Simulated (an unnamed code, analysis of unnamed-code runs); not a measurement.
# Mg2TiO4 (Imma), V_Mg hop (3.5 Å): barriers by charge state

One jump of Mg in Mg2TiO4 (Imma) at several charges. The case: V_Mg hop (3.5 Å).

Main program and level: analysis of the unnamed code runs 0.2.0; migration barriers of one hop by charge state from climbing-image bands, PBEsol; no image-charge correction, which largely cancels along a path.

## Step 1: The starting structure

The cell holds 55 atoms: 15 Mg, 8 Ti and 32 O. Cell: a = 8.408 Å, b = 8.408 Å, c = 8.478 Å, α = 90.0°, β = 90.0°, γ = 89.7°. It derives from Mg2TiO4 (space group Imma). Nearest the centre at fractional (0.938, 0.562, 0.307): O50 at 1.01 Å, Mg13 at 1.73 Å, O39 at 2.24 Å, O31 at 2.38 Å, O55 at 2.40 Å, Ti21 at 2.71 Å, Mg8 at 2.72 Å, Ti19 at 2.76 Å.

As a file:

```xyz
55
Lattice="5.9316 5.9590 0.0000 -5.9316 5.9590 0.0000 0.0000 0.0000 8.4782" Properties=species:S:1:pos:R:3 pbc="T T T"
Mg    0.0000    4.4692    1.1540
Mg   -2.9658    7.4487    5.3931
Mg    2.9658    7.4487    5.3931
Mg    0.0000   10.4282    1.1540
Mg    1.4829    1.4897    2.1196
Mg   -1.4829    4.4692    6.3587
Mg    4.4487    4.4692    6.3587
Mg   -1.4829    1.4897    2.1196
Mg   -4.4487    4.4692    6.3587
Mg    1.4829    4.4692    6.3587
Mg   -1.4829    7.4487    2.1196
Mg    0.0000    1.4897    7.3242
Mg   -2.9658    4.4692    3.0851
Mg    2.9658    4.4692    3.0851
Mg    0.0000    7.4487    7.3242
Ti    0.0000    2.9795    4.2391
Ti   -2.9658    5.9590    0.0000
Ti    2.9658    5.9590    0.0000
Ti    0.0000    8.9384    4.2391
Ti    0.0000    0.0000    4.2391
Ti   -2.9658    2.9795    0.0000
Ti    2.9658    2.9795    0.0000
Ti    0.0000    5.9590    4.2391
O    -1.3302    1.4897    4.2226
O    -4.2960    4.4692    8.4617
O     1.6356    4.4692    8.4617
O    -1.3302    7.4487    4.2226
O     1.3302    1.4897    4.2226
O    -1.6356    4.4692    8.4617
O     4.2960    4.4692    8.4617
O     1.3302    7.4487    4.2226
O     0.0000    0.0861    2.3192
O    -2.9658    3.0656    6.5583
O     2.9658    3.0656    6.5583
O     0.0000    6.0451    2.3192
O     0.0000    2.8933    2.3192
O    -2.9658    5.8728    6.5583
O     2.9658    5.8728    6.5583
O     0.0000    8.8523    2.3192
O     0.0000    3.0656    6.1591
O    -2.9658    6.0451    1.9199
O     2.9658    6.0451    1.9199
O     0.0000    9.0246    6.1591
O    -1.3302    4.4692    4.2556
O    -4.2960    7.4487    0.0165
O     1.6356    7.4487    0.0165
O    -1.3302   10.4282    4.2556
O     0.0000    5.8728    6.1591
O    -2.9658    8.8523    1.9199
O     2.9658    8.8523    1.9199
O     0.0000   11.8318    6.1591
O     1.3302    4.4692    4.2556
O    -1.6356    7.4487    0.0165
O     4.2960    7.4487    0.0165
O     1.3302   10.4282    4.2556
```

The cell's shortest repeat is 8.4 Å.

## Step 2: The bands

Climbing-image bands with the unnamed code at one point at (¼, ¼, ¼), on 4 threads of Arm Neoverse V1, shared host:

| charge | moment (μB) | images | iterations | energies along the band (eV) | time |
| --- | --- | --- | --- | --- | --- |
| −2 | 0 | 5 | 22 | 0.00, 0.78, 1.46, 1.39, 1.32, 0.32, -0.11 | 20 min |
| 0 | 0 | 5 | 19 | 0.00, 0.55, 1.30, 1.43, 1.54, 0.70, 0.07 | 33 min |

## Step 3: Barriers and rates

Arrhenius rates with an assumed prefactor of 1e13 per second. Table of hop rate by temperature:

| temperature (K) | charge -2 (1/s) | charge +0 (1/s) |
| --- | --- | --- |
| 200 | 1.7e-24 | 1.8e-26 |
| 300 | 3.1e-12 | 1.5e-13 |
| 400 | 4.2e-6 | 4.2e-7 |
| 600 | 5.58 | 1.21 |
| 800 | 6456 | 2055 |
| 1000 | 4.4e5 | 1.8e5 |

## Step 4: What came out

```yaml
barrier_at_charge_minus_2: 1.46 eV
barrier_at_charge_0: 1.54 eV
```

What this shows: The barrier is lowest at charge −2 (1.46 eV) and highest at 0 (1.54 eV). No image-charge correction is applied. The order of the top as a saddle was not checked for all atoms, so a bent path could be lower. Limits: one k-point off the zone centre stands for the whole zone; periodic copies of the defect are only 8.4 Å apart.

[Logs are printed without paths, hosts, clocks, repeated set-up lines and the standing remarks that a program may print on its own settings, such as how far it seeks lower states.]

[Hosts, paths, dates, database ids (printed as entryN), source tags and the programs' standing remarks are cut or masked in the printed files.]
